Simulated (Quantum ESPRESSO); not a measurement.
# The (001) face of LiPb (slab Li3Pb2): surface electronic structure, part 7 of 7

Aim: the bands that angle-resolved photoemission would see on the (001) face of LiPb (slab Li3Pb2), and the vacuum level. Spin–orbit coupling is left out of the bands unless a step names it.

Quantum ESPRESSO 7.5; DFT, LDA, plane waves, ultrasoft GBRV pseudopotentials, scalar-relativistic.

So far, work function, upper face (eV): step 5 (planar potential and vacuum level) 3.04.

**9. Maps in the surface zone**

Analysers record intensity over the zone at fixed energy, so the same weights are taken on a square grid of wave vectors.

The input, bands.in:

```
&control
  calculation = 'bands'
  prefix = 'pes'
  outdir = './tmp'
  pseudo_dir = './pp'
  verbosity = 'high'
/
&system
  ibrav = 0
  nat = 5
  ntyp = 2
  ecutwfc = 40.0
  ecutrho = 200.0
  occupations = 'smearing'
  nbnd = 27
  smearing = 'fd'
  degauss = 0.00367
/
&electrons
  conv_thr = 3e-08
  mixing_beta = 0.3
  electron_maxstep = 120
  mixing_mode = 'local-TF'
  diago_full_acc = .true.
/
ATOMIC_SPECIES
Li 6.9400 li_lda_v1.4.uspp.F.UPF
Pb 207.2000 pb_lda_v1.uspp.F.UPF
CELL_PARAMETERS angstrom
 3.541842850 0.000000000 0.000000000
 0.000000000 3.541842850 0.000000000
 0.000000000 0.000000000 23.083684530
ATOMIC_POSITIONS crystal
Li 0.500000000 0.500000000 0.630803620
Pb 1.000000000 1.000000000 0.570350260
Li 0.500000000 0.500000000 0.500000000
Pb 1.000000000 1.000000000 0.429649740
Li 0.500000000 0.500000000 0.369196380
K_POINTS crystal
66
 0.37992800 0.37992800 0.00000000 1
 0.44193520 0.37992800 0.00000000 1
 -0.49605760 0.37992800 0.00000000 1
 -0.43405040 0.37992800 0.00000000 1
 -0.37204320 0.37992800 0.00000000 1
 -0.31003600 0.37992800 0.00000000 1
 ! [... 58 more points ...]
 0.00000000 -0.06200720 0.00000000 1
 0.00000000 0.00000000 0.00000000 1
```

Command:

```console
$ OMP_NUM_THREADS=1 mpirun -n 4 pw.x -nk 4 -in bands.in > bands.out
```

Log:

```text
[banner, memory and clock lines left out]
Program PWSCF v.7.5 starts

          URL

     Atomic positions and unit cell read from directory:
     ./tmp/pes.save/

     Message from routine setup:
     using ibrav=0 with symmetry is DISCOURAGED, use correct ibrav instead

     G-vector sticks info

     bravais-lattice index     =            0
     lattice parameter (alat)  =       6.6931  a.u.
     unit-cell volume          =    1954.1608 (a.u.)^3
     number of atoms/cell      =            5
     number of atomic types    =            2
     number of electrons       =        37.00
     number of Kohn-Sham states=           27
     kinetic-energy cutoff     =      40.0000  Ry
     charge density cutoff     =     200.0000  Ry
     Exchange-correlation= SLA  PZ   NOGX NOGC
                           (   1   1   0   0   0   0   0)

     celldm(1)=   6.693113  celldm(2)=   0.000000  celldm(3)=   0.000000
     celldm(4)=   0.000000  celldm(5)=   0.000000  celldm(6)=   0.000000

     crystal axes: (cart. coord. in units of alat)
               a(1) = (   1.000000   0.000000   0.000000 )
               a(2) = (   0.000000   1.000000   0.000000 )
               a(3) = (   0.000000   0.000000   6.517422 )

     reciprocal axes: (cart. coord. in units 2 pi/alat)
               b(1) = (  1.000000  0.000000  0.000000 )
               b(2) = (  0.000000  1.000000  0.000000 )
               b(3) = (  0.000000  0.000000  0.153435 )

     PseudoPot. # 1 for Li read from file:
     ./pp/li_lda_v1.4.uspp.F.UPF
     Pseudo is Ultrasoft, Zval =  3.0
     Generated by new atomic code, or converted to UPF format
     Using radial grid of  751 points,  5 beta functions with:
                l(1) =   0
                l(2) =   0
                l(3) =   0
[...]
Q(r) pseudized with 10 coefficients,  rinner =    1.150   1.150   1.150

     PseudoPot. # 2 for Pb read from file:
     ./pp/pb_lda_v1.uspp.F.UPF
     Pseudo is Ultrasoft + core correction, Zval = 14.0
     Generated by new atomic code, or converted to UPF format
     Using radial grid of  899 points,  6 beta functions with:
[...]
l(5) =   2
                l(6) =   2
     Q(r) pseudized with  6 coefficients,  rinner =    1.000   1.000   1.000
                                                       1.000   1.000

     atomic species   valence    mass     pseudopotential
     Li                3.00     6.94000     Li( 1.00)
     Pb               14.00   207.20000     Pb( 1.00)

     16 Sym. Ops., with inversion, found

                                    s                        frac. trans.

      isym =  1     identity

 cryst.   s( 1) = (     1          0          0      )
                  (     0          1          0      )
                  (     0          0          1      )

 cart.    s( 1) = (  1.0000000  0.0000000  0.0000000 )
[...]
cart.    s(16) = (  0.0000000  1.0000000  0.0000000 )
                  ( -1.0000000  0.0000000  0.0000000 )
                  (  0.0000000  0.0000000 -1.0000000 )

   Cartesian axes

     site n.     atom                  positions (alat units)
         1        Li     tau(   1) = (   0.5000000   0.5000000   4.1112134  )
         2        Pb     tau(   2) = (   1.0000000   1.0000000   3.7172133  )
         3        Li     tau(   3) = (   0.5000000   0.5000000   3.2587110  )
         4        Pb     tau(   4) = (   1.0000000   1.0000000   2.8002087  )
         5        Li     tau(   5) = (   0.5000000   0.5000000   2.4062086  )

   Crystallographic axes

     site n.     atom                  positions (cryst. coord.)
         1        Li     tau(   1) = (  0.5000000  0.5000000  0.6308036  )
         2        Pb     tau(   2) = (  1.0000000  1.0000000  0.5703503  )
         3        Li     tau(   3) = (  0.5000000  0.5000000  0.5000000  )
         4        Pb     tau(   4) = (  1.0000000  1.0000000  0.4296497  )
         5        Li     tau(   5) = (  0.5000000  0.5000000  0.3691964  )

     number of k points=    66  Fermi-Dirac smearing, width (Ry)=  0.0037
                       cart. coord. in units 2pi/alat
        k(    1) = (   0.3799280   0.3799280   0.0000000), wk =   0.0303030
        k(    2) = (   0.4419352   0.3799280   0.0000000), wk =   0.0303030
        k(    3) = (  -0.4960576   0.3799280   0.0000000), wk =   0.0303030
[...]
cryst. coord.
[...]
k(   65) = (   0.0000000  -0.0620072   0.0000000), wk =   0.0303030
        k(   66) = (   0.0000000   0.0000000   0.0000000), wk =   0.0303030

     Dense  grid:    93241 G-vectors     FFT dimensions: (  32,  32, 200)

     Smooth grid:    66863 G-vectors     FFT dimensions: (  27,  27, 180)

     Dynamical RAM for                 wfc:       3.44 MB

     Dynamical RAM for     wfc (w. buffer):       3.44 MB

     Dynamical RAM for           str. fact:       2.85 MB

     Dynamical RAM for           local pot:       0.00 MB

     Dynamical RAM for          nlocal pot:       8.02 MB

     Dynamical RAM for                qrad:       2.27 MB

     Dynamical RAM for          rho,v,vnew:       8.96 MB

     Dynamical RAM for           G-vectors:       5.85 MB

     Dynamical RAM for          h,s,v(r/c):       0.13 MB

     Dynamical RAM for          <psi|beta>:       0.03 MB

     Dynamical RAM for                 psi:       6.88 MB

     Dynamical RAM for                hpsi:       6.88 MB

     Dynamical RAM for                spsi:       6.88 MB

     Dynamical RAM for      wfcinit/wfcrot:       6.90 MB

     Dynamical RAM for           addusdens:      68.29 MB

     Check: negative core charge=   -0.000006

     The potential is recalculated from file :
     ./tmp/pes.save/charge-density

     negative rho (up, down):  3.409E-02 0.000E+00
     Starting wfcs are   33 randomized atomic wfcs

     Band Structure Calculation
     Davidson diagonalization with overlap

     Computing kpt #:     1  of    17 on this pool
     c_bands:  2 eigenvalues not converged
MPI_ABORT was invoked on rank 1 in communicator MPI_COMM_WORLD
  Errorcode: 1

NOTE: invoking MPI_ABORT causes Open MPI to kill all MPI processes.
You may or may not see output from other processes, depending on
exactly when Open MPI kills them.

"abort". This may have caused other processes in the application to be
terminated by signals sent by prterun (as reported here).
```

Run time: 5.7 s. Hardware: 4 MPI ranks of AMD EPYC 9R45, shared host.

The run ended with an error.

**10. Summary of results**

```yaml
work_function: 3.04 eV
```

In words: The Fermi level of the (001) face of LiPb (slab Li3Pb2) lies 3.04 eV below the vacuum. The layer-resolved bands weren't obtained. At 21.2 eV the valence spectrum has its highest listed peak within 10.8 eV at 2.3 eV (Pb 6p). At 1486.7 eV the valence spectrum has its highest listed peaks within 13 eV at 1.3 eV (Pb 6p), 2.3 eV (Pb 6p) and 8.9 eV (Pb 6s), and the deeper Pb 5d line at 16.7 eV is higher still (without the spin–orbit splitting that a measurement shows). The shell named is the one with most of the intensity, cross sections included, not always the one with most states there. Semilocal functionals put filled localised shells such as Pb 5d too near the top of the filled states. Small or evenly spaced maxima in the DOS and spectra can be ripples of the k-mesh or the slab's few quantum-well levels. Spin–orbit coupling is left out, which matters for the heavy atoms here. The slab's own atoms span 6.0 Å, so bulk bands appear as a few quantum-well levels, and states of the two faces can mix.

[Logs are printed without paths, hosts, clocks, repeated set-up lines and the standing remarks that a program may print on its own settings, such as how far it seeks lower states.]

[Hosts, paths, dates, database ids (printed as entryN), source tags and the programs' standing remarks are cut or masked in the printed files.]

[Maps of the electrostatic potential energy from the unnamed code leave out the sawtooth potential of an applied field or a dipole correction, so their vacuum need not be flat; work functions include it.]
